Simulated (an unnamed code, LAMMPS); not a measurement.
## Relaxing amorphous 29Ga2O3-71GeO2 (mol %) (86 atoms)

Wanted: the relaxed structure of amorphous 29Ga2O3-71GeO2 (mol %) (86 atoms) and its electronic structure.

Main program and level: unnamed code; Kohn-Sham DFT, PBE, PAW (set soft_2), plane waves.

### 1. The structure

The cell holds 86 atoms: 14 Ga, 17 Ge and 55 O. Cell: a = 10.758 Å, b = 10.758 Å, c = 10.758 Å, α = 90.0°, β = 90.0°, γ = 90.0°. 86 atoms (14 Fe, 17 Ge, 55 O) placed at random at 3.93 g/cm³, melted at 5000 K for 10 ps at fixed volume with the Morse and Coulomb pair potential with partial charges (Pedone, Malavasi, Menziani, Cormack and Segre, J. Phys. Chem. B 110, 11780 (2006)). Quenched from 5000 K to 300 K at 100 K/ps and fixed volume, held 5 ps, then minimised at fixed cell. Then Fe was replaced by Ga and the cell scaled by 1.006 (the potential has no terms for the new elements, so the cell is a start for a DFT relaxation).

Limits known from the start: The quench rate of 100 K/ps far exceeds what a furnace or splat quench reaches, so expect more defects and frozen-in strain than in a real sample. The starting topology of bonds comes from the classical model. Only the Γ point is sampled, in a cell whose shortest periodic width is 11 Å.

### 2. Making the structure

A classical potential supplies the starting structure, since it reaches far longer times than DFT.

This step: classical MD, Morse and Coulomb pair potential with partial charges (Pedone, Malavasi, Menziani, Cormack and Segre, J. Phys. Chem. B 110, 11780 (2006)) (LAMMPS 22 Jul 2025 - Update 4).

in.lmp

```
# melt-quench of Fe14Ge17O55
units metal
atom_style charge
boundary p p p
region box block 0 10.6938 0 10.6938 0 10.6938
create_box 3 box
mass 1 55.8450   # Fe
mass 2 72.6300   # Ge
mass 3 15.9990   # O
create_atoms 1 random 14 207841 NULL overlap 1.5 maxtry 2000
create_atoms 2 random 17 207848 NULL overlap 1.5 maxtry 2000
create_atoms 3 random 55 207855 NULL overlap 1.5 maxtry 2000
pair_style hybrid/overlay pedone 5.5 coul/long 8.0
pair_coeff * * coul/long
pair_coeff 1 3 pedone 0.418981 1.620376 2.382183 2   # Fe-O
pair_coeff 2 3 pedone 0.158118 2.294230 2.261313 5   # Ge-O
pair_coeff 3 3 pedone 0.042395 1.379316 3.618701 22   # O-O
set type 1 charge 1.8
set type 2 charge 2.4
set type 3 charge -1.2
kspace_style pppm 1.0e-4
neigh_modify delay 0 every 1 check yes
thermo_style custom step time temp pe press density
thermo_modify norm yes
timestep 0.002
thermo 100
min_style cg
minimize 1e-4 1e-4 200 2000
reset_timestep 0
velocity all create 5000 207842 mom yes dist gaussian
fix lim all nve/limit 0.05
fix lan all langevin 5000 5000 0.2 207843 zero yes
thermo 500
run 1000 post no
# [... 10 lines left out ...]
thermo 1250
fix md all nvt temp 300 300 0.2
run 2500 post no
unfix md
thermo 100
min_style cg
minimize 0 1e-3 2000 20000
write_dump all custom glass.dump id type xs ys zs modify sort id
```

Launch:

```console
lmp -in in.lmp -log none -nocite
```

Numbers of over 12 decimals in the logs are rounded to 6 here.

The log of the run:

```text
LAMMPS (22 Jul 2025 - Update 4)
Created orthogonal box = (0 0 0) to (10.6938 10.6938 10.6938)
Created 14 atoms
Created 17 atoms
Created 55 atoms
PPPM initialization ...
  G vector (1/distance) = 0.38418103
  grid = 12 12 12
  estimated relative force accuracy = 5.4189305e-05
   Step          Time           Temp          PotEng         Press         Density
         0   0              0             -1.3495158      670904.34      3.933002
        96   0.192          0             -14.93874      -47965.146      3.933002
Minimization stats:
  Stopping criterion = energy tolerance
  Energy initial, next-to-last, final =
     -1.34951577761751  -14.9376478747814  -14.9387396205728
  Force two-norm initial, final = 295.58315 1.6642801
  Iterations, force evaluations = 96 125
   Step          Time           Temp          PotEng         Press         Density
         0   0              5000          -14.93874       16.649203      3.933002
       500   1              2570.3583     -14.724752     -26439.401      3.933002
      1000   2              2422.0689     -14.786837      5719.5625      3.933002
   Step          Time           Temp          PotEng         Press         Density
[... 2 lines left out ...]
      2499   4.998          4553.7923     -14.252058     -50292.979      3.933002
      3332   6.664          4599.713      -14.171441     -7210.9057      3.933002
      4165   8.33           5746.048      -14.171799      34137.46       3.933002
      4998   9.996          4778.3983     -14.171165     -16253.498      3.933002
      5831   11.662         5068.464      -14.27547      -29607.095      3.933002
[... 1 line left out ...]
   Step          Time           Temp          PotEng         Press         Density
[... 12 lines left out ...]
   Step          Time           Temp          PotEng         Press         Density
[... 2 lines left out ...]
     31250   62.5           342.14125     -15.075061     -52285          3.933002
     32000   64             315.84532     -15.078752     -57512.79       3.933002
   Step          Time           Temp          PotEng         Press         Density
     32000   64             315.84532     -15.078752     -57512.79       3.933002
     32011   64.022         315.84532     -15.115326     -55131.352      3.933002
Minimization stats:
  Stopping criterion = linesearch alpha is zero
  Energy initial, next-to-last, final =
     -15.0787518950567  -15.1153260278189  -15.1153260278189
  Force two-norm initial, final = 12.14241 0.80350325
  Iterations, force evaluations = 11 57
```

### 3. Single point at the start

The forces at the start show how far the geometry lies from a minimum of this functional.

input.yaml

```yaml
crystal:
  lattice:
    - [10.75796, 0.0, 0.0]
    - [0.0, 10.75796, 0.0]
    - [0.0, 0.0, 10.75796]
  atoms:
    - { symbol: Ga, position: [0.6345, 0.54489, 0.97146] }
    - { symbol: Ga, position: [0.30862, 0.84131, 0.55117] }
    - { symbol: Ga, position: [0.62842, 0.28034, 0.4437] }
    - { symbol: Ga, position: [0.32419, 0.45639, 0.0544] }
    - { symbol: Ga, position: [0.28178, 0.68774, 0.24669] }
    - { symbol: Ga, position: [0.55337, 0.63675, 0.55524] }
    - { symbol: Ga, position: [0.06543, 0.63704, 0.07573] }
    - { symbol: Ga, position: [0.427, 0.536, 0.79976] }
    - { symbol: Ga, position: [0.38802, 0.9529, 0.32077] }
    - { symbol: Ga, position: [0.39164, 0.74315, 0.99996] }
    - { symbol: Ga, position: [0.52467, 0.47825, 0.26315] }
    - { symbol: Ga, position: [0.71003, 0.02659, 0.32408] }
    - { symbol: Ga, position: [0.89778, 0.93212, 0.12121] }
    - { symbol: Ga, position: [0.63112, 0.75135, 0.27495] }
    - { symbol: Ge, position: [0.06261, 0.58774, 0.40559] }
    - { symbol: Ge, position: [0.77308, 0.02046, 0.61215] }
    - { symbol: Ge, position: [0.49204, 0.17631, 0.16393] }
    - { symbol: Ge, position: [0.30467, 0.21, 0.83891] }
    - { symbol: Ge, position: [0.87208, 0.15597, 0.8713] }
    - { symbol: Ge, position: [0.17088, 0.76297, 0.81733] }
    - { symbol: Ge, position: [0.22444, 0.98464, 0.05195] }
    - { symbol: Ge, position: [0.33824, 0.43554, 0.49016] }
    - { symbol: Ge, position: [0.8635, 0.74756, 0.58087] }
    - { symbol: Ge, position: [0.8666, 0.73635, 0.90179] }
    - { symbol: Ge, position: [0.2239, 0.14145, 0.54311] }
    - { symbol: Ge, position: [0.59763, 0.2797, 0.77815] }
    - { symbol: Ge, position: [0.61184, 0.90288, 0.03775] }
    - { symbol: Ge, position: [0.55771, 0.82883, 0.75298] }
    - { symbol: Ge, position: [0.80771, 0.50891, 0.26273] }
    - { symbol: Ge, position: [0.00775, 0.35399, 0.07477] }
    - { symbol: Ge, position: [0.04232, 0.11176, 0.27866] }
    - { symbol: O, position: [0.87656, 0.77388, 0.74176] }
    - { symbol: O, position: [0.70631, 0.41328, 0.34983] }
    - { symbol: O, position: [0.32217, 0.01817, 0.50204] }
    - { symbol: O, position: [0.19203, 0.88454, 0.92718] }
    - { symbol: O, position: [0.61762, 0.30338, 0.62164] }
    - { symbol: O, position: [0.30721, 0.67663, 0.82337] }
    - { symbol: O, position: [0.49254, 0.86824, 0.89891] }
    - { symbol: O, position: [0.60959, 0.17806, 0.27663] }
    - { symbol: O, position: [0.93996, 0.77514, 0.05395] }
    - { symbol: O, position: [0.36957, 0.11283, 0.24621] }
    - { symbol: O, position: [0.1099, 0.11774, 0.42417] }
    - { symbol: O, position: [0.79283, 0.59822, 0.92563] }
    - { symbol: O, position: [0.46521, 0.79771, 0.61768] }
    - { symbol: O, position: [0.13435, 0.45288, 0.06349] }
    - { symbol: O, position: [0.30777, 0.37167, 0.87215] }
    - { symbol: O, position: [0.72305, 0.9134, 0.16925] }
    - { symbol: O, position: [0.54086, 0.77136, 0.11523] }
    - { symbol: O, position: [0.03989, 0.2455, 0.19001] }
    - { symbol: O, position: [0.54875, 0.05212, 0.07218] }
    - { symbol: O, position: [0.89314, 0.04949, 0.27587] }
    - { symbol: O, position: [0.7274, 0.83614, 0.93954] }
    - { symbol: O, position: [0.53106, 0.63666, 0.37542] }
    - { symbol: O, position: [0.96358, 0.27323, 0.9411] }
    - { symbol: O, position: [0.72158, 0.21498, 0.85801] }
    - { symbol: O, position: [0.46477, 0.38174, 0.40404] }
    - { symbol: O, position: [0.56936, 0.66874, 0.77827] }
    - { symbol: O, position: [0.87187, 0.09167, 0.71904] }
    - { symbol: O, position: [0.41639, 0.51827, 0.60997] }
    - { symbol: O, position: [0.2719, 0.29362, 0.52317] }
    - { symbol: O, position: [0.71628, 0.10929, 0.48997] }
    - { symbol: O, position: [0.26669, 0.12182, 0.97232] }
    - { symbol: O, position: [0.94602, 0.48844, 0.36339] }
    - { symbol: O, position: [0.89901, 0.45891, 0.13176] }
    - { symbol: O, position: [0.35763, 0.53175, 0.22244] }
    - { symbol: O, position: [0.65182, 0.52304, 0.14948] }
    - { symbol: O, position: [0.57365, 0.423, 0.8437] }
    - { symbol: O, position: [0.46038, 0.19537, 0.7974] }
    - { symbol: O, position: [0.72224, 0.67562, 0.56009] }
    - { symbol: O, position: [0.99339, 0.68132, 0.51516] }
    - { symbol: O, position: [0.78695, 0.66999, 0.28505] }
    - { symbol: O, position: [0.10507, 0.00437, 0.1633] }
    - { symbol: O, position: [0.24096, 0.6797, 0.06952] }
    - { symbol: O, position: [0.21188, 0.53226, 0.449] }
    - { symbol: O, position: [0.45144, 0.57105, 0.98645] }
    - { symbol: O, position: [0.30692, 0.79918, 0.37893] }
    - { symbol: O, position: [0.09874, 0.66007, 0.26427] }
    - { symbol: O, position: [0.18528, 0.82397, 0.67047] }
    - { symbol: O, position: [0.56121, 0.91202, 0.34871] }
    - { symbol: O, position: [0.32772, 0.89343, 0.13907] }
    - { symbol: O, position: [0.89248, 0.04062, 0.98099] }
    - { symbol: O, position: [0.45419, 0.32265, 0.11444] }
    - { symbol: O, position: [0.22234, 0.15054, 0.70905] }
    - { symbol: O, position: [0.65422, 0.94478, 0.6948] }
    - { symbol: O, position: [0.04985, 0.67687, 0.88009] }
    - { symbol: O, position: [0.83707, 0.89893, 0.52535] }
kpoints:
  mp_grid: { grid: [1, 1, 1] }
hamiltonian:
  xc: pbe
scf:
  occupations: { method: fixed }
output:
  forces: true
  stress: true
  populations: true
  dos:
    method: { smearing: { sigma: 0.08 } }
    de: 0.1
    projected: { site_lists: { Ga: [Ga], Ge: [Ge], O: [O] } }
  eigenvalues: true
```

Launch:

```console
dft run input.yaml --threads 4 --pin off --max-ram 8192MiB --backend cpu --events-out ev --progress --plain --runs-dir out
```

The log of the run:

```text
Engine: dft, aarch64-unknown-linux-gnu
Pseudopotentials: kind: paw
Pseudopotential: Ga, paw, valence charge 13, recommended cutoff 420 eV (normal), Ga.paw
Pseudopotential: Ge, paw, valence charge 14, recommended cutoff 420 eV (normal), Ge.paw
Pseudopotential: O, paw, valence charge 6, recommended cutoff 420 eV (normal), O.paw
[... 5 lines on functional and potentials left out ...]
Crystal: 86 atoms, lattice volume = 1245.059 Å³
Basis set: ecut = 420 eV, 24303 PW (Γ), exchange–correlation on 144×144×144 points (8 copies of the dense FFT grid, shifted against one another)
Bands: 461, of which v1, the nominal top of the filled ones, is band 375 counted from 1 (374 counted from 0)
Symmetry: 1 space group operations
Space group: P1 (ITA 1), of the structure as read, at distance tolerance 1.1e-4 Å
k-points: 1
[... 7 lines on functional and potentials left out ...]
Initial density: superposition of atomic densities (neutral atoms: chi_scale 0, normalization atom), corrected by the library's trained network
Initial wavefunctions: pseudopotential atomic-orbital guess
Functional: x = pbe(κ = 0.804, μ = 0.219515), c = pbe(β = 0.066725)
SCF iter   1: F=—  HF=-157175.757115 eV  |F-HF|=—  |Δ(HF+E_count)|=         —  Δρ=2.89e-3  dr2=1.08e-1  ethr=1.77e-3  ⟨swp⟩=5.0  Hψ=1531  notcnv=0  defer=84
preconditioner: auto → Resta (q_TF=auto, 2.507 Å⁻¹)  ε∞=3.3  [insulator: Δε(μ)=1.100 eV  Ē_g=19.053 eV  n_scr=340 (ndim 8)  ℏωp=28.8 eV  f_vac=0.222  ε∞_Penn≈3.3]
SCF iter   2: F=—  HF=-157175.754812 eV  |F-HF|=—  |Δ(HF+E_count)|=   2.30e-3  Δρ=1.53e-3  dr2=2.15e-2  ethr=1.45e-5  ⟨swp⟩=2.0  Hψ=823  notcnv=0  defer=84
SCF iter   3: F=—  HF=-157175.756465 eV  |F-HF|=—  |Δ(HF+E_count)|=   1.65e-3  Δρ=6.78e-4  dr2=6.74e-3  ethr=2.87e-6  ⟨swp⟩=2.0  Hψ=659  notcnv=0  defer=84
SCF iter   4: F=—  HF=-157175.756254 eV  |F-HF|=—  |Δ(HF+E_count)|=   2.11e-4  Δρ=1.97e-4  dr2=5.48e-4  ethr=8.98e-7  ⟨swp⟩=2.0  Hψ=629  notcnv=0  defer=84
SCF iter   5: F=—  HF=-157175.756376 eV  |F-HF|=—  |Δ(HF+E_count)|=   1.22e-4  Δρ=1.27e-4  dr2=1.98e-4  ethr=7.31e-8  ⟨swp⟩=2.0  Hψ=650  notcnv=0  defer=79
SCF iter   6: F=—  HF=-157175.756392 eV  |F-HF|=—  |Δ(HF+E_count)|=   1.54e-5  Δρ=3.68e-5  dr2=1.80e-5  ethr=2.64e-8  ⟨swp⟩=2.0  Hψ=650  notcnv=0  defer=77
SCF iter   7: F=—  HF=-157175.757902 eV  |F-HF|=—  |Δ(HF+E_count)|=   1.51e-3  Δρ=1.85e-5  dr2=4.53e-6  ethr=2.40e-9  ⟨swp⟩=2.0  Hψ=836  notcnv=0  defer=77
SCF iter   8: F=—  HF=-157175.757903 eV  |F-HF|=—  |Δ(HF+E_count)|=   1.08e-6  Δρ=7.65e-6  dr2=8.24e-7  ethr=6.04e-10  ⟨swp⟩=2.0  Hψ=671  notcnv=0  defer=77
SCF iter   9: F=—  HF=-157175.757903 eV  |F-HF|=—  |Δ(HF+E_count)|=   8.12e-8  Δρ=3.22e-6  dr2=1.49e-7  ethr=1.10e-10  ⟨swp⟩=2.0  Hψ=734  notcnv=0  defer=77
SCF iter  10: F=-157175.757903 eV  HF=-157175.757903 eV  |F-HF|=3.94e-8  |Δ(HF+E_count)|=   3.70e-8  Δρ=1.46e-6  dr2=3.22e-8  ethr=1.33e-11  ⟨swp⟩=12.0  Hψ=2110  notcnv=0
SCF 1 converged in 10 iterations: F = -157175.757903 eV  dr2 = 3.22e-8
  greatest PAW one-centre occupation: 0.999 electrons in one spin orbital (limit 2), on the Ge atom at site 26 (counted from 0), in its partial waves of l = 2
SCF converged after 10 iterations
Free energy (F): -157175.757903 eV
Harris-Foulkes:  -157175.757903 eV  (|F-HF|=3.94e-8)
Internal energy: -157175.757903 eV  (E = F + TS)
E sigma→0 (E₀):  -157175.757903 eV
Fermi energy:    4.384723 eV
--- Per-component energies (eV) ---
  E_band       = -5795.806315
  E_kinetic    = 13112.229652
  E_local      = -117522.765770  (includes V_loc(G=0)·N_el)
  E_nonlocal   = 15951.011395
  E_hartree    = 51564.731088
  E_xc         = -6222.460569
  E_vxc        = -6984.789647  (∫ρ·V_xc dr)
  E_paw        = -71143.105576  (= ΣΔE_a)
  E_vpaw       = -13481.080589  (= ΣTr[D̂ρ^β])
  E_aug_tail   = 0.139081  (compensation charges beyond the density's cutoff)
  E_ewald      = -42915.537202
  E_smearing   = -0.000000  (= −TS)
  E_closure    = 0.000000  (closes the sum)
  Σ components = -157175.757903   (vs F -157175.757903, Δ=0.00e0)
--- Forces (eV/Å), atoms counted from 1 ---
  atom   1  Ga     0.87063065    -0.03797052     0.23912873
  atom   2  Ga    -0.21514440     0.35675738     1.08663951
  atom   3  Ga     0.22243725     0.37471977     0.52363274
  atom   4  Ga     0.11033243    -0.85300468     0.18795337
  atom   5  Ga    -0.96002128    -0.42345589    -0.09367813
  atom   6  Ga     0.58799124     0.88748778    -0.39532516
  atom   7  Ga     0.67376330     0.31172739    -0.19923430
  atom   8  Ga    -0.10652805     0.29472158    -0.12772239
  atom   9  Ga     0.56441729     0.84162020    -1.07685463
  atom  10  Ga    -0.00280117     0.45465166    -0.52651514
  atom  11  Ga     0.26921527     0.46063611     0.47921330
  atom  12  Ga    -1.34397019     0.30786165    -0.42545451
  atom  13  Ga    -0.63029691     1.23247993    -0.97406281
  atom  14  Ga    -0.20564491    -0.22820604     0.33389582
[...]
atom  85  O     -1.35354666    -1.33615178     0.88171393
  atom  86  O      0.92689979     0.59291686    -1.25685921
  max |Σ_I F_I| component: 1.78e-5 eV/Å
--- Stress (GPa, compression-positive) ---
       -1.550599       0.333821      -0.504693
        0.333821      -0.765396      -1.021285
       -0.504693      -1.021285      -4.102962
  P = ⅓ Tr σ = -2.1397 GPa (-21.397 kbar)
--- Band table (eV) ---
  k-point 0: bands = ["-20.5896", "-20.5280", "-20.5031", "-20.4812", [... 445 levels ...], "13.5802", "13.6399", "13.7180", "13.7409", "13.7834", "13.8070", "13.8937", "13.9762", "14.0080", "14.0408", "14.0976", "14.1653"]
--- Löwdin populations: 86 sites ---
  site symbol       q [e]
     0     Ga     11.9188
     1     Ga     11.9036
     2     Ga     11.9227
[...]
85      O      6.7427
  spilling = 0.004302 (of n_electrons = 750.000000)
```

Run time: 21 s. Hardware: 4 threads of Arm Neoverse V2, shared host; peak memory 1.8 GiB.

Read from the output:

| Property | Result |
| --- | --- |
| free energy | -157175.7579 eV |
| free energy per atom | -1827.6251 eV/atom |
| SCF cycles | 10 |
| pressure | -2.14 GPa |
| r.m.s. force component | 0.8624 eV/Å |
| longest force | 3.349 eV/Å |
| Fermi energy | 4.385 eV |
| gap (highest filled to lowest empty level) | 1.028 eV |
| spilling of the projection | 0.004302 |

The r.m.s. force component of 0.86 eV/Å and the pressure of -2.1 GPa set the starting point.

Neighbours are counted within 2.27 Å (O-Ge), 2.50 Å (O-Ga).

Length of the force by element and coordination:

```tsv
element	coordination	atoms	mean length of the force (eV/Å)	spread	least	most
Ga	all	14	0.958	0.379	0.338	1.69
Ga	4	3	1.04	0.107	0.904	1.16
Ga	5	8	1.07	0.412	0.454	1.69
Ga	6	3	0.584	0.174	0.338	0.717
Ge	all	17	1.17	0.403	0.67	1.77
Ge	4	14	1.24	0.398	0.676	1.77
Ge	5	3	0.865	0.261	0.67	1.23
O	all	55	1.52	0.664	0.284	3.35
O	2	26	1.32	0.517	0.373	2.33
O	3	27	1.69	0.715	0.284	3.35
O	4	2	1.76	0.870	0.890	2.63
```

(Part 1 of 3 ends here.)

[Logs are printed without paths, hosts, clocks, repeated set-up lines and the standing remarks that a program may print on its own settings, such as how far it seeks lower states.]

[Hosts, paths, dates, database ids (printed as entryN), source tags and the programs' standing remarks are cut or masked in the printed files.]
